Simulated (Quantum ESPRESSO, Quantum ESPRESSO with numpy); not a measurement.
## SrO: |S| of electrons against n = N_ionised, fitted and tested on a withheld row

The database entry behind the starting cell differs from later determinations by our own check (about 0.5 % short), so it need not match the best structure at ambient conditions.

System: SrO, 1 Sr and 1 O in the cell, space group Fm-3m. Cell as run: a = 3.629, b = 3.629, c = 3.629 Å, angles 60.0, 60.0, 60.0°, 2 atoms. From the study “SrO: polar coupling, polarons and model mobilities”.

Method: DFT PBE, scalar-relativistic, plane waves, PseudoDojo norm-conserving pseudopotentials, table sr-pbe-0.4.1-standard (Quantum ESPRESSO 7.5). Settings shared by all rows: cutoff 84 Ry, fixed occupations. The continuum model cannot tell whether a carrier traps itself on a few atoms, as holes do in many halides and oxides. Two models stand side by side: the polaron model dresses the carrier and counts polar modes alone, while the relaxation-time model keeps the bare mass and adds acoustic and impurity scattering, so their mobilities need not agree. Hellwarth's formula also reads low where kT is well under the phonon energy, by about 3kT/2ħω. These are closed-form models on parabolic, isotropic bands, good for trends.

Parabolic valleys; elastic rates added, polar scattering with in-scattering (Rode's ladder).

Results; the value marked ? is withheld:

```tsv
n = N_ionised (cm⁻³)	|S| of electrons (μV/K)
1.000e15	1060
1.000e16	?
1.000e17	664
1.000e18	468
1.000e19	277
1.000e20	115
```

**Question.** Choose a law, fit it, and give the withheld |S| of electrons (n = N_ionised = 1.000e16 cm⁻³).

**Law.** For a non-degenerate semiconductor the Seebeck coefficient moves by (k/e) ln 10 = 198 μV/K for each decade of carriers, a straight line in log10 n. Only rows with |S| over 200 μV/K (a picked bound, near the onset of degeneracy) and past any maximum of |S| are used. In symbols, S = c0 + c1 log10 n, with |S| of electrons in μV/K.

**Fit.** Least squares on 4 rows: the means are 17.25 for log10 n and 617.25 for the value; the sums about the means are Sxx = 8.75 and Sxy = -1715.25. So c1 = Sxy/Sxx = -196.03 and c0 = 617.25 − c1 × 17.25 = 3998.74.

```tsv
n = N_ionised (cm⁻³)	log10 n	computed	fit	computed − fit
1.000e15	15	1060	1058.3	1.7
1.000e17	17	664	666.2	-2.2
1.000e18	18	468	470.2	-2.2
1.000e19	19	277	274.2	2.8
```

The slope is -196 μV/K a decade, 99 % of the non-degenerate 198.

**Prediction.** At n = N_ionised = 1.000e16 cm⁻³, log10 n = 16, so the law predicts 862.3 μV/K. The computed value is 861 μV/K, 1.3 below the prediction (0.1 % of it). The row lies between fitted rows, so this is an interpolation. The miss is smaller than the rms residual of the fit, 2.3.

Measured cost of this study's runs, whether or not they are used above (PBE, SrO, 2 atoms, cutoff 84 Ry), on shared hosts:

| program | run | k-mesh | dense mesh | hardware | runs | wall time |
| --- | --- | --- | --- | --- | --- | --- |
| Quantum ESPRESSO's pw.x | SCF | 6×6×6 | – | 4 MPI ranks of Intel Xeon 6975P-C (Granite Rapids) | 7 | 2.5 to 4.2 s each |
| Quantum ESPRESSO's pw.x | SCF | 8×8×8 | – | 4 MPI ranks of Intel Xeon 6975P-C (Granite Rapids) | 1 | 4.8 s |
| Quantum ESPRESSO's pw.x | states at fixed density | 22×22×22 | 22×22×22 | 4 MPI ranks of Intel Xeon 6975P-C (Granite Rapids) | 1 | 22 s |
| Quantum ESPRESSO's pw.x | bands at fixed density | – | – | 4 MPI ranks of Intel Xeon 6975P-C (Granite Rapids) | 7 | 1.3 to 16 s each |
| Quantum ESPRESSO's ph.x | phonons by linear response | 8×8×8 | – | 4 MPI ranks of Intel Xeon 6975P-C (Granite Rapids) | 1 | 59 s |
| Quantum ESPRESSO's dynmat.x | zone-centre modes, IR and Raman | 8×8×8 | – | 1 thread of Intel Xeon 6975P-C (Granite Rapids) | 2 | 0.61 s each |

Each time is that of one step. Some steps read the files of earlier runs, which need not all be listed here.

[Launcher and loader lines and one remark on files are left out of these logs.]

[Logs are printed without paths, hosts, clocks, repeated set-up lines and the standing remarks that a program may print on its own settings, such as how far it seeks lower states.]

[Hosts, paths, dates, database ids (printed as entryN), source tags and the programs' standing remarks are cut or masked in the printed files.]
